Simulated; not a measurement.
# Collinear magnetic orders of CrSiTe3, part 2 of 2

Wanted: the moments of CrSiTe3 and the energy of each order that was tried.

Plane-wave spin-polarised DFT; first run at PBEsol; each input names its own settings.

So far, largest site moment (μB): step 2 (run 1 (ferro ++)) 3.07; step 3 (order 2, typed as antiferro +−) 2.98.

## Step 4: Run 3 (antiferro q=(0,0,1/2) +−−+)

Level of this step: PBEsol; plane-wave spin-polarised DFT, collinear, default PAW files, self-consistent single point.

Wavevectors q are in fractions of the reciprocal vectors of the first cell as typed.

The cell is doubled to 20 atoms to hold this order.

Contents of input.yaml:

```yaml
crystal:
  lattice:
    - [3.4152614328, 1.9718021076, 7.2576780084]
    - [-3.4152614328, 1.9718021076, 7.2576780084]
    - [0.0, -7.8872084304, 14.5153560168]
  atoms:
    - { symbol: Cr, position: [0.6661873, 0.6661873, 0.33309365], spin: 3.0 }
    - { symbol: Cr, position: [0.6661873, 0.6661873, 0.83309365], spin: -3.0 }
    - { symbol: Cr, position: [0.3338127, 0.3338127, 0.16690635], spin: -3.0 }
    - { symbol: Cr, position: [0.3338127, 0.3338127, 0.66690635], spin: 3.0 }
    - { symbol: Si, position: [0.05220242, 0.05220242, 0.02610121] }
    - { symbol: Si, position: [0.05220242, 0.05220242, 0.52610121] }
    - { symbol: Si, position: [0.94779758, 0.94779758, 0.47389879] }
    - { symbol: Si, position: [0.94779758, 0.94779758, 0.97389879] }
    - { symbol: Te, position: [0.72118351, 0.07765044, 0.219873895] }
    - { symbol: Te, position: [0.72118351, 0.07765044, 0.719873895] }
    - { symbol: Te, position: [0.43974779, 0.72118351, 0.03882522] }
    - { symbol: Te, position: [0.43974779, 0.72118351, 0.53882522] }
    - { symbol: Te, position: [0.07765044, 0.43974779, 0.360591755] }
    - { symbol: Te, position: [0.07765044, 0.43974779, 0.860591755] }
    - { symbol: Te, position: [0.92234956, 0.56025221, 0.139408245] }
    - { symbol: Te, position: [0.92234956, 0.56025221, 0.639408245] }
    - { symbol: Te, position: [0.56025221, 0.27881649, 0.46117478] }
    - { symbol: Te, position: [0.56025221, 0.27881649, 0.96117478] }
    - { symbol: Te, position: [0.27881649, 0.92234956, 0.280126105] }
    - { symbol: Te, position: [0.27881649, 0.92234956, 0.780126105] }
magnetization:
  spin_polarized: true
kpoints:
  mp_grid: { grid: [6, 6, 3] }
hamiltonian:
  xc: pbesol
scf:
  occupations: { method: fermi_dirac, width: 0.05 }
  lower_state_search: "off"
checkpoint:
  write: ground.run
  compress: false
  write_wavefunctions: false
  write_every: 100000
```

Command:

```console
> dft run input.yaml --threads 8 --pin off --max-ram 15360MiB --backend cpu --events-out ev --progress --plain --runs-dir out
```

Numbers of over 12 decimals in the logs are rounded to 6 here.

Output:

```text
[...]
Crystal: 20 atoms, lattice volume = 586.498 Å³
Basis set: ecut = 420 eV, 11453 PW (Γ)
Bands: 166, of which v1, the nominal top of the filled ones, is band 132 counted from 1 (131 counted from 0)
Symmetry: 2 space group operations
[...]
k-points: 56 of 108
[...]
Starting moments: Σ|m| = 12 μB on 4 of 20 sites
[...]
Free energy (F): -98703.059038 eV
[...]
Internal energy: -98703.058712 eV  (E = F + TS)
E sigma→0 (E₀):  -98703.058875 eV
Entropy (-TS):   -0.000326 eV (-0.016 meV/atom)
Fermi energy:    7.858744 eV
[...]
[key lines of the parts left out:]
SCF converged after 12 iterations
Magnetization: 0.0000 μB (132.0000 up, 132.0000 down)
```

Wall time 61 s (8 threads of Arm Neoverse V2, shared host); peak memory 8 GiB; 8 min of CPU time.

Site moment by atom:

```csv
atom,site moment (μB)
Cr1,3.00
Cr2,-3.00
Cr3,-3.00
Cr4,3.00
Si5,-0.01
Si6,0.01
Si7,0.01
Si8,-0.01
Te9,0.00
Te10,0.00
Te11,0.07
Te12,-0.07
Te13,0.00
Te14,0.00
Te15,0.00
Te16,0.00
Te17,-0.07
Te18,0.07
Te19,0.00
Te20,0.00
```

The run ends antiferromagnetic, with moments up to 3.00 μB, 3.04 meV an atom above the first run in free energy.

## Step 5: Start 4: antiferro q=(0,0,1/2) +−+−

The density is converged from the given moments; the state reached depends on that start.

This order needs a doubled cell of 20 atoms.

Changes to input.yaml since step 4:

```diff
@@ -8,4 +8,4 @@
     - { symbol: Cr, position: [0.6661873, 0.6661873, 0.83309365], spin: -3.0 }
-    - { symbol: Cr, position: [0.3338127, 0.3338127, 0.16690635], spin: -3.0 }
-    - { symbol: Cr, position: [0.3338127, 0.3338127, 0.66690635], spin: 3.0 }
+    - { symbol: Cr, position: [0.3338127, 0.3338127, 0.16690635], spin: 3.0 }
+    - { symbol: Cr, position: [0.3338127, 0.3338127, 0.66690635], spin: -3.0 }
     - { symbol: Si, position: [0.05220242, 0.05220242, 0.02610121] }
```

Output:

```text
[...]
Crystal: 20 atoms, lattice volume = 586.498 Å³
Basis set: ecut = 420 eV, 11453 PW (Γ)
Bands: 166, of which v1, the nominal top of the filled ones, is band 132 counted from 1 (131 counted from 0)
Symmetry: 2 space group operations
[...]
k-points: 56 of 108
[...]
Starting moments: Σ|m| = 12 μB on 4 of 20 sites
[...]
Free energy (F): -98703.080268 eV
[...]
Internal energy: -98703.080161 eV  (E = F + TS)
E sigma→0 (E₀):  -98703.080215 eV
Entropy (-TS):   -0.000107 eV (-0.005 meV/atom)
Fermi energy:    7.923239 eV
[...]
[key lines of the parts left out:]
SCF converged after 12 iterations
Magnetization: 0.0000 μB (132.0000 up, 132.0000 down)
```

Wall time 63 s (8 threads); peak memory 8 GiB; 8.3 min of CPU time.

The run ends antiferromagnetic, with moments up to 3.04 μB, 1.98 meV an atom above the first run in free energy.

## Step 6: Energies of the orders

Lowest of the starts tried; no proof of the ground state. Ranking, by row:

```csv
typed order,final state,order kept,energy over the lowest (meV an atom),energy (meV a magnetic atom),largest moment (μB),net moment (μB a cell),atoms
ferro ++,ferromagnetic,yes,0,0,3.067,6,10
"antiferro q=(0,0,1/2) +-+-",antiferromagnetic,yes,1.975,9.877,3.038,0,20
"antiferro q=(0,0,1/2) +--+",antiferromagnetic,yes,3.037,15.18,3.004,0,20
antiferro +-,antiferromagnetic,yes,4.875,24.37,2.982,0,10
```

## Step 7: Summary of results

* lowest state found: ferromagnetic (typed ferro ++)
* largest site moment in that state: 3.07 μB
* net moment a cell in that state: 6 μB
* next state: antiferromagnetic, 9.88 meV a magnetic atom higher

Of the runs that finished, the ferromagnetic state from the start «ferro ++» lies lowest, with moments up to 3.07 μB, 9.9 meV a magnetic atom below the next, an antiferromagnetic state. The moments on Cr change by no more than 3 % between the orders, so they keep their size.

**Limits.** Only 4 distinct end states were reached, which is no proof of the ground state: further patterns and wavevectors are not in the ranking. Computed site moments are spin alone, and a bulk measurement is set against the net moment of the parallel state; measured ones hold the orbital part as well. The cell is a computed entry of a database, at its computed volume; whether it is the phase that this substance takes at low temperature was not checked, so the results belong to this structure alone. The program's own search for lower states was off in the run that this rests on.

Computed beside measured:

| quantity | measured | PBEsol |
| --- | --- | --- |
| moment (net of the parallel state, a Cr) (μB) | 2.8 | 3.00 (+7.1 %) |

Measured values from arxiv:2305.13268 (2023).

How well it matches: The moment is off by +7.1 %. No cell relaxation is part of this session.

[Logs and program files are shortened in this print: banners, set-up blocks, solver, clock and traceback lines can be left out without a mark of their own.]

[Logs are printed without paths, hosts, clocks, repeated set-up lines and the standing remarks that a program may print on its own settings, such as how far it seeks lower states.]

[Hosts, paths, dates, database ids (printed as entryN), source tags and the programs' standing remarks are cut or masked in the printed files.]

[Where a cell is said to come from a database of computed structures, the database is the Materials Project.]
